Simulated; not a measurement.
# Li3ClO (Pm-3m): phonon inputs changed, part 3 of 3

Aim: a phonon run on Li3ClO (Pm-3m) at the usual settings, then tests of other inputs against it.

DFT PBEsol, scalar-relativistic, plane waves, PAW.

So far, highest frequency on the path or at a solved wavevector (cm⁻¹): step 3 (the dispersion) 657; step 5 (test: shifted k mesh) 657.

## (6) Test: Methfessel-Paxton smearing 0.05 eV

The change under test: Methfessel-Paxton smearing 0.05 eV. Smearing changes how the states near the Fermi level or the gap screen a displacement. Against the base run the input also has no typed dielectric and Born tensors.

input.yaml

```yaml
crystal:
  lattice:
    - [3.8395491852, 0.0, 0.0]
    - [0.0, 3.8395491852, 0.0]
    - [0.0, 0.0, 3.8395491852]
  atoms:
    - { symbol: Li, position: [0.0, 0.5, 0.5] }
    - { symbol: Li, position: [0.5, 0.0, 0.5] }
    - { symbol: Li, position: [0.5, 0.5, 0.0] }
    - { symbol: Cl, position: [0.0, 0.0, 0.0] }
    - { symbol: O, position: [0.5, 0.5, 0.5] }
kpoints:
  mp_grid: { grid: [6, 6, 6] }
hamiltonian:
  xc: pbesol
scf:
  occupations: { method: methfessel_paxton, width: 0.05 }
output:
  eigenvalues: true
phonons:
  method: dfpt
  qmesh: [2, 2, 2]
  temperatures: { t_max: 1000, t_step: 50 }
  qpath:
    path:
      - [[0.0, 0.0, 0.0], [0.0, 0.5, 0.0], [0.5, 0.5, 0.0], [0.0, 0.0, 0.0], [0.5, 0.5, 0.5], [0.0, 0.5, 0.0]]
      - [[0.5, 0.5, 0.5], [0.5, 0.5, 0.0]]
    npoints: 10
```

Run with:

```
$ dft run input.yaml --threads 4 --pin off --max-ram 7168MiB --backend cpu --events-out ev --progress --plain --runs-dir out
```

Numbers of over 12 decimals in the logs are rounded to 6 here.

The program printed:

```text
[...]
Crystal: 5 atoms, lattice volume = 56.603 Å³
Basis set: ecut = 420 eV, 1141 PW (Γ), exchange–correlation on 54×54×54 points (8 copies of the dense FFT grid, shifted against one another)
Bands: 16, of which v1, the nominal top of the filled ones, is band 11 counted from 1 (10 counted from 0)
Symmetry: 48 space group operations
k-points: 20 of 216
[...]
SCF iter   1: F=—  HF=-2237.312694 eV  |F-HF|=—  |Δ(HF+E_count)|=         —  Δρ=9.39e-3  dr2=4.42e-2  ethr=1.77e-3  ⟨swp⟩=6.0  Hψ=1583  notcnv=0
[...]
SCF iter   9: F=-2237.298460 eV  HF=-2237.298460 eV  |F-HF|=4.55e-13  |Δ(HF+E_count)|=  2.64e-11  S|Δr|=    0.00e0  Δρ=1.88e-8  dr2=1.90e-13  ethr=1.00e-12  ⟨swp⟩=8.1  Hψ=1426  notcnv=0
the search or the solves at the SCF's close seem to have found levels that the self-consistency loop had missed (the run counts 2). By its estimate they hold under 1e-12 electrons; where the run keeps them, the occupations were computed again with them
SCF 1 converged in 9 iterations: F = -2237.298460 eV  dr2 = 1.90e-13
[...]
iter 1 solved again at ethr=8.82e-7 eV; its pass at ethr=3.10e-3 eV (dr2=1.94e-4 eV) is discarded
SCF iter   1: F=—  HF=-2237.298459 eV  |F-HF|=—  |Δ(HF+E_count)|=         —  Δρ=1.68e-6  dr2=8.06e-10  ethr=8.82e-7  ⟨swp⟩=2.0  Hψ=2168  notcnv=0
eigensolver tolerance schedule: the retry pair's looser diagonalisation over-reported the residual by 240724.57 of it (diagonalisation noise at an unbounded share of the residual, at the tolerance the schedule requests for it); recorded, not acted on — ethr = c·dr2/N_el stays at c = 1.0e-1
[...]
SCF iter   2: F=—  HF=-2237.298460 eV  |F-HF|=—  |Δ(HF+E_count)|=   9.18e-7  S|Δr|=    0.00e0  Δρ=9.87e-7  dr2=3.46e-10  ethr=3.66e-12  ⟨swp⟩=3.2  Hψ=767  notcnv=0
[...]
SCF iter   7: F=-2237.298460 eV  HF=-2237.298460 eV  |F-HF|=7.28e-12  |Δ(HF+E_count)|=  5.00e-12  S|Δr|=    0.00e0  Δρ=1.25e-7  dr2=4.50e-12  ethr=1.00e-12  ⟨swp⟩=2.0  Hψ=596  notcnv=0
SCF 2 converged in 7 iterations: F = -2237.298460 eV  dr2 = 4.50e-12
k-points: 40 of 216 (irreducible under 8 space group operations, time reversal used)
[...]
SCF iter   3: F=-2237.298460 eV  HF=-2237.298460 eV  |F-HF|=5.14e-11  |Δ(HF+E_count)|=  4.96e-11  Δρ=3.13e-7  dr2=1.99e-11  ethr=1.00e-12  ⟨swp⟩=2.0  Hψ=1240  notcnv=0
SCF 3 converged in 3 iterations: F = -2237.298460 eV  dr2 = 1.99e-11
[...]
SCF converged after 9 iterations
Stability not checked: this state was not tested for a lower state beside it, because cold or Methfessel-Paxton smearing, or corrected tetrahedra, fill the levels in a way that the test cannot read (fill_not_monotonic; see scf.lower_state_search)
Free energy (F): -2237.298460 eV
[...]
Internal energy: -2237.298460 eV  (E = F + TS)
E sigma→0 (E₀):  -2237.298460 eV
Fermi energy:    5.722673 eV
Step filling:    the computed levels leave a gap of 4.7482 eV = 95.0 smearing widths at the electron count; against every level under it full and every level over it empty, smearing changes F+E_penalty+E_count by +0.00e0 meV and its σ→0 estimate by +0.00e0 meV
[...]
--- Band table (eV; the first three rows and the last of 20) ---
  k-point 0: bands = [... 7 lower, 0.2265, 2.8035, 2.8035, 2.8035, 8.2866, 10.2307, 10.2307, 15.3375, ... 1 higher]
  k-point 1: bands = [... 7 lower, 0.3553, 2.6137, 2.6839, 2.6839, 8.7319, 10.0816, 10.8740, 13.7453, ... 1 higher]
  k-point 2: bands = [... 7 lower, 0.6779, 2.3718, 2.3718, 2.3794, 9.5170, 9.8133, 12.3504, 12.6359, ... 1 higher]
  k-point 19: bands = [... 7 lower, -0.4152, 2.5706, 2.5706, 2.5706, 12.1680, 12.1680, 12.1680, 12.2427, ... 1 higher]
[...]
ASR residual: 2.920e-4 → 0.000e0 eV/Å²; symmetrization residual: 1.289e-6 eV/Å²
  ASR residual per site (eV/Å²): 2.92e-4 2.92e-4 2.92e-4 1.75e-5 1.80e-4
[...]
Unit cell's response to a homogeneous field, on a k mesh of 6×6×6: 1 representative field direction (Σ response iterations 8)
  ε∞ (high-frequency dielectric tensor):
        3.234800    -0.000000    -0.000000
        0.000000     3.234800     0.000000
       -0.000000     0.000000     3.234800
  ε⁰ (static dielectric tensor): not given — the deck does not say what the cell's rigid motions are, and on a molecule in a box or a wire the rigid rotations would enter the sum over the modes at Γ. For a crystal or a slab, whose only rigid motions are the translations, set phonons.rigid_motions: translations.
  Born effective charges Z* (e; rows j = field, columns β = displacement):
    site 0:
         0.99441    0.00000   -0.00000
        -0.00000    1.14698    0.00000
        -0.00000    0.00000    1.14698
    site 1:
         1.14698   -0.00000   -0.00000
        -0.00000    0.99441    0.00000
         0.00000    0.00000    1.14698
    site 2:
         1.14698    0.00000   -0.00000
        -0.00000    1.14698    0.00000
        -0.00000    0.00000    0.99441
    site 3:
        -1.26625   -0.00000   -0.00000
         0.00000   -1.26625    0.00000
        -0.00000    0.00000   -1.26625
    site 4:
        -2.02212   -0.00000    0.00000
         0.00000   -2.02212    0.00000
        -0.00000    0.00000   -2.02212
  Z* charge neutrality: 6.166e-6 e pre-enforcement
  k-mesh period / interband length: 23.0 Å / 1.28 Å = 18.03 at k = (0.0000, -0.5000, -0.5000), direct gap 4.748 eV — 14 or more, which is no proof of convergence
  optical modes at Γ without the LO–TO term, one row a degenerate level:
      ω (cm⁻¹)  modes    IR ((D/Å)²/amu)
        151.09      3            16.5125
        223.75      3             0.0000
        372.06      3            26.7288
        557.63      3            13.6801
  optical modes at Γ + LO–TO along q̂ = [1.0000, 0.0000, 0.0000]:
      ω (cm⁻¹)  modes    IR ((D/Å)²/amu)
        151.09      2            11.0084
        223.22      1             0.8420
        223.75      3             0.0000
        372.06      2            17.8192
        469.65      1             3.6495
        557.63      2             9.1201
        650.25      1            14.4823
  optical modes at Γ + LO–TO along q̂ = [0.0000, 1.0000, 0.0000]:
      ω (cm⁻¹)  modes    IR ((D/Å)²/amu)
        151.09      2            11.0084
        223.22      1             0.8420
        223.75      3             0.0000
        372.06      2            17.8192
        469.65      1             3.6495
        557.63      2             9.1201
        650.25      1            14.4823
  optical modes at Γ + LO–TO along q̂ = [0.0000, 0.0000, 1.0000]:
      ω (cm⁻¹)  modes    IR ((D/Å)²/amu)
        151.09      2            11.0084
        223.22      1             0.8420
        223.75      3             0.0000
        372.06      2            17.8192
        469.65      1             3.6495
        557.63      2             9.1201
        650.25      1            14.4823
--- Phonons (arbitrary-q DFPT): 4 irreducible q on the 2×2×2 mesh ---
[...]
interpolated dispersion: 63 rows × 15 modes
[...]
```

Elapsed: 35 s, on 4 threads of Arm Neoverse V2, shared host; peak memory 0.48 GiB; 2.2 min of CPU time.

Numbers from this step:

```yaml
gap_on_the_k_mesh: 4.748 eV
sum_rule_residual_before_enforcement: 2.92e-4 eV/Å²
miss_of_the_charge_sum_rule: 6.17e-6 e
mean_high_frequency_dielectric_constant: 3.235
largest_born_charge_third_of_the_trace: -2.022 e
top_of_the_zone_centre_spectrum_with_the_field: 650.2 cm⁻¹
lowest_mode_on_the_q_mesh_acoustic_modes_at_gamma_apart: 44.81 cm⁻¹
```

Frequencies (cm⁻¹) solved at each irreducible wavevector; negative means imaginary. Frequencies by wavevector, by row:

```csv
q in reciprocal lattice units,star,mode 1,mode 2,mode 3,mode 4,mode 13,mode 14,mode 15
0 0 0,1,0,0,0,151.1,557.6,557.6,557.6
0 0 -0.5,3,127.2,127.2,157.7,157.7,554.4,554.4,564
0 -0.5 -0.5,3,64.2,119.9,119.9,123.3,489.4,551.5,620
-0.5 -0.5 -0.5,1,44.8,44.8,44.8,146.6,445.8,445.8,656.7
```

Without the LO-TO term. Patterns of degenerate modes are one choice out of their space. Modes at Γ, with each element's share of the kinetic energy:

```
mode  frequency (cm⁻¹)  symmetry  Li %  Cl %  O %
   1               0.0  acoustic    29    49   22
   2               0.0  acoustic    29    49   22
   3               0.0  acoustic    29    49   22
   4             151.1       T1u    45    48    8
   5             151.1       T1u    45    48    8
   6             151.1       T1u    45    48    8
   7             223.8       T2u   100     0    0
   8             223.8       T2u   100     0    0
   9             223.8       T2u   100     0    0
  10             372.1       T1u    46     3   50
  11             372.1       T1u    46     3   50
  12             372.1       T1u    46     3   50
  13             557.6       T1u    80     0   20
  14             557.6       T1u    80     0   20
  15             557.6       T1u    80     0   20
```

With Methfessel-Paxton smearing 0.05 eV the modes on the same q mesh, paired by rank, move by less than 0.1 cm⁻¹. The gap is many times the width, so the smearing changes the occupations by next to nothing.

## (7) Test: Gaussian smearing 0.3 eV

The change under test: Gaussian smearing 0.3 eV. Smearing changes how the states near the Fermi level or the gap screen a displacement. Against the base run the input also has no typed dielectric and Born tensors.

input.yaml, as its differences from that of step 6:

```diff
@@ -16,3 +16,3 @@
 scf:
-  occupations: { method: methfessel_paxton, width: 0.05 }
+  occupations: { method: gaussian, width: 0.3 }
 output:
```

The program printed:

```text
[...]
Crystal: 5 atoms, lattice volume = 56.603 Å³
Basis set: ecut = 420 eV, 1141 PW (Γ), exchange–correlation on 54×54×54 points (8 copies of the dense FFT grid, shifted against one another)
Bands: 16, of which v1, the nominal top of the filled ones, is band 11 counted from 1 (10 counted from 0)
Symmetry: 48 space group operations
k-points: 20 of 216
[...]
SCF iter   1: F=—  HF=-2237.312563 eV  |F-HF|=—  |Δ(HF+E_count)|=         —  Δρ=9.35e-3  dr2=4.39e-2  ethr=1.77e-3  ⟨swp⟩=5.3  Hψ=1471  notcnv=0
[...]
SCF iter   9: F=-2237.298460 eV  HF=-2237.298460 eV  |F-HF|=9.09e-13  |Δ(HF+E_count)|=  2.23e-11  Δρ=1.58e-8  dr2=1.35e-13  ethr=1.00e-12  ⟨swp⟩=8.2  Hψ=1377  notcnv=0
[...]
SCF 1 converged in 9 iterations: F = -2237.298460 eV  dr2 = 1.35e-13
[...]
SCF iter   8: F=-2237.298460 eV  HF=-2237.298460 eV  |F-HF|=2.27e-12  |Δ(HF+E_count)|=  7.73e-12  Δρ=7.82e-8  dr2=1.05e-12  ethr=1.00e-12  ⟨swp⟩=2.0  Hψ=616  notcnv=0
SCF 2 converged in 8 iterations: F = -2237.298460 eV  dr2 = 1.05e-12
[...]
k-points: 40 of 216 (irreducible under 8 space group operations, time reversal used)
[...]
SCF iter   3: F=-2237.298460 eV  HF=-2237.298460 eV  |F-HF|=4.77e-11  |Δ(HF+E_count)|=  5.91e-11  Δρ=3.02e-7  dr2=1.78e-11  ethr=1.00e-12  ⟨swp⟩=2.0  Hψ=1240  notcnv=0
SCF 3 converged in 3 iterations: F = -2237.298460 eV  dr2 = 1.78e-11
[...]
SCF converged after 9 iterations
Free energy (F): -2237.298460 eV
[...]
Internal energy: -2237.298460 eV  (E = F + TS)
E sigma→0 (E₀):  -2237.298460 eV
Fermi energy:    5.729015 eV
[...]
--- Band table (eV; the first three rows and the last of 20) ---
  k-point 0: bands = [... 7 lower, 0.2265, 2.8035, 2.8035, 2.8035, 8.2866, 10.2307, 10.2307, 15.3375, ... 1 higher]
  k-point 1: bands = [... 7 lower, 0.3553, 2.6137, 2.6839, 2.6839, 8.7319, 10.0816, 10.8740, 13.7453, ... 1 higher]
  k-point 2: bands = [... 7 lower, 0.6779, 2.3718, 2.3718, 2.3794, 9.5170, 9.8133, 12.3504, 12.6359, ... 1 higher]
  k-point 19: bands = [... 7 lower, -0.4152, 2.5706, 2.5706, 2.5706, 12.1680, 12.1680, 12.1680, 12.2427, ... 1 higher]
[...]
ASR residual: 2.941e-4 → 0.000e0 eV/Å²; symmetrization residual: 1.212e-6 eV/Å²
  ASR residual per site (eV/Å²): 2.94e-4 2.94e-4 2.94e-4 8.93e-6 1.78e-4
[...]
ε∞ (high-frequency dielectric tensor):
        3.234800    -0.000000    -0.000000
        0.000000     3.234800     0.000000
       -0.000000     0.000000     3.234800
[...]
Born effective charges Z* (e; rows j = field, columns β = displacement):
    site 0:
         0.99441    0.00000   -0.00000
        -0.00000    1.14698    0.00000
        -0.00000    0.00000    1.14698
    site 1:
         1.14698    0.00000    0.00000
        -0.00000    0.99441    0.00000
         0.00000    0.00000    1.14698
    site 2:
         1.14698    0.00000    0.00000
        -0.00000    1.14698    0.00000
         0.00000    0.00000    0.99441
    site 3:
        -1.26625   -0.00000   -0.00000
         0.00000   -1.26625    0.00000
         0.00000    0.00000   -1.26625
    site 4:
        -2.02212   -0.00000   -0.00000
         0.00000   -2.02212    0.00000
         0.00000    0.00000   -2.02212
  Z* charge neutrality: 6.244e-6 e pre-enforcement
[...]
optical modes at Γ without the LO–TO term, one row a degenerate level:
      ω (cm⁻¹)  modes    IR ((D/Å)²/amu)
        151.09      3            16.5125
        223.75      3             0.0000
        372.06      3            26.7288
        557.63      3            13.6801
  optical modes at Γ + LO–TO along q̂ = [1.0000, 0.0000, 0.0000]:
      ω (cm⁻¹)  modes    IR ((D/Å)²/amu)
        151.09      2            11.0084
        223.22      1             0.8420
        223.75      3             0.0000
        372.06      2            17.8192
        469.65      1             3.6495
        557.63      2             9.1201
        650.25      1            14.4823
  optical modes at Γ + LO–TO along q̂ = [0.0000, 1.0000, 0.0000]:
      ω (cm⁻¹)  modes    IR ((D/Å)²/amu)
        151.09      2            11.0084
        223.22      1             0.8420
        223.75      3             0.0000
        372.06      2            17.8192
        469.65      1             3.6495
        557.63      2             9.1201
        650.25      1            14.4823
  optical modes at Γ + LO–TO along q̂ = [0.0000, 0.0000, 1.0000]:
      ω (cm⁻¹)  modes    IR ((D/Å)²/amu)
        151.09      2            11.0084
        223.22      1             0.8420
        223.75      3             0.0000
        372.06      2            17.8192
        469.65      1             3.6495
        557.63      2             9.1201
        650.25      1            14.4823
--- Phonons (arbitrary-q DFPT): 4 irreducible q on the 2×2×2 mesh ---
[...]
interpolated dispersion: 63 rows × 15 modes
[...]
```

The job ended after 34 s (4 threads; peak memory 0.46 GiB).

Numbers from this step:

| Item | Value |
| --- | --- |
| sum-rule residual before enforcement | 2.94e-4 eV/Å² |
| miss of the charge sum rule | 6.24e-6 e |

Frequencies (cm⁻¹) solved at each irreducible wavevector; negative means imaginary. Frequencies by wavevector, by row:

| q in reciprocal lattice units | star | mode 1 | mode 2 | mode 3 | mode 4 | mode 13 | mode 14 | mode 15 |
| --- | --- | --- | --- | --- | --- | --- | --- | --- |
| 0 0 0 | 1 | 0 | 0 | 0 | 151.1 | 557.6 | 557.6 | 557.6 |
| 0 0 -0.5 | 3 | 127.2 | 127.2 | 157.7 | 157.7 | 554.4 | 554.4 | 564 |
| 0 -0.5 -0.5 | 3 | 64.2 | 119.9 | 119.9 | 123.3 | 489.4 | 551.5 | 620 |
| -0.5 -0.5 -0.5 | 1 | 44.8 | 44.8 | 44.8 | 146.6 | 445.8 | 445.8 | 656.7 |

Without the LO-TO term. Patterns of degenerate modes are one choice out of their space. Modes at Γ, with each element's share of the kinetic energy:

```csv
mode,frequency (cm⁻¹),symmetry,Li %,Cl %,O %
1,0.0,acoustic,29,49,22
2,0.0,acoustic,29,49,22
3,0.0,acoustic,29,49,22
4,151.1,T1u,45,48,8
5,151.1,T1u,45,48,8
6,151.1,T1u,45,48,8
7,223.8,T2u,100,0,0
8,223.8,T2u,100,0,0
9,223.8,T2u,100,0,0
10,372.1,T1u,46,3,50
11,372.1,T1u,46,3,50
12,372.1,T1u,46,3,50
13,557.6,T1u,80,0,20
14,557.6,T1u,80,0,20
15,557.6,T1u,80,0,20
```

With Gaussian smearing 0.3 eV the modes on the same q mesh, paired by rank, move by less than 0.1 cm⁻¹. The gap is many times the width, so the smearing changes the occupations by next to nothing.

## (8) Results

| Item | Value |
| --- | --- |
| highest optical mode at the zone centre (no LO-TO term), base | 558 cm⁻¹ |
| lowest optical zone-centre mode, base | 151 cm⁻¹ |
| highest optical mode at the zone centre (no LO-TO term), shifted k mesh | 558 cm⁻¹ |
| lowest optical zone-centre mode, shifted k mesh | 151 cm⁻¹ |
| highest optical mode at the zone centre (no LO-TO term), Methfessel-Paxton smearing 0.05 eV | 558 cm⁻¹ |
| lowest optical zone-centre mode, Methfessel-Paxton smearing 0.05 eV | 151 cm⁻¹ |
| highest optical mode at the zone centre (no LO-TO term), Gaussian smearing 0.3 eV | 558 cm⁻¹ |
| lowest optical zone-centre mode, Gaussian smearing 0.3 eV | 151 cm⁻¹ |

Of the tests that ran, the largest move (60.4 cm⁻¹) comes with the unrelaxed cell. With the unrelaxed cell the modes on the same q mesh, paired by rank, move by up to 60.4 cm⁻¹, and the result is not to be trusted. With shifted k mesh the modes on the same q mesh, paired by rank, move by less than 0.1 cm⁻¹. With Methfessel-Paxton smearing 0.05 eV the modes on the same q mesh, paired by rank, move by less than 0.1 cm⁻¹. The gap is many times the width, so the smearing changes the occupations by next to nothing. With Gaussian smearing 0.3 eV the modes on the same q mesh, paired by rank, move by less than 0.1 cm⁻¹. The gap is many times the width, so the smearing changes the occupations by next to nothing. The q mesh stands for a supercell only 7.7 Å across, so branches between the solved wavevectors are rough. These are harmonic frequencies at zero temperature: anharmonic shifts, linewidths and thermal expansion are left out.

[Logs are printed without paths, hosts, clocks, repeated set-up lines and the standing remarks that a program may print on its own settings, such as how far it seeks lower states.]

[Hosts, paths, dates, database ids (printed as entryN), source tags and the programs' standing remarks are cut or masked in the printed files.]
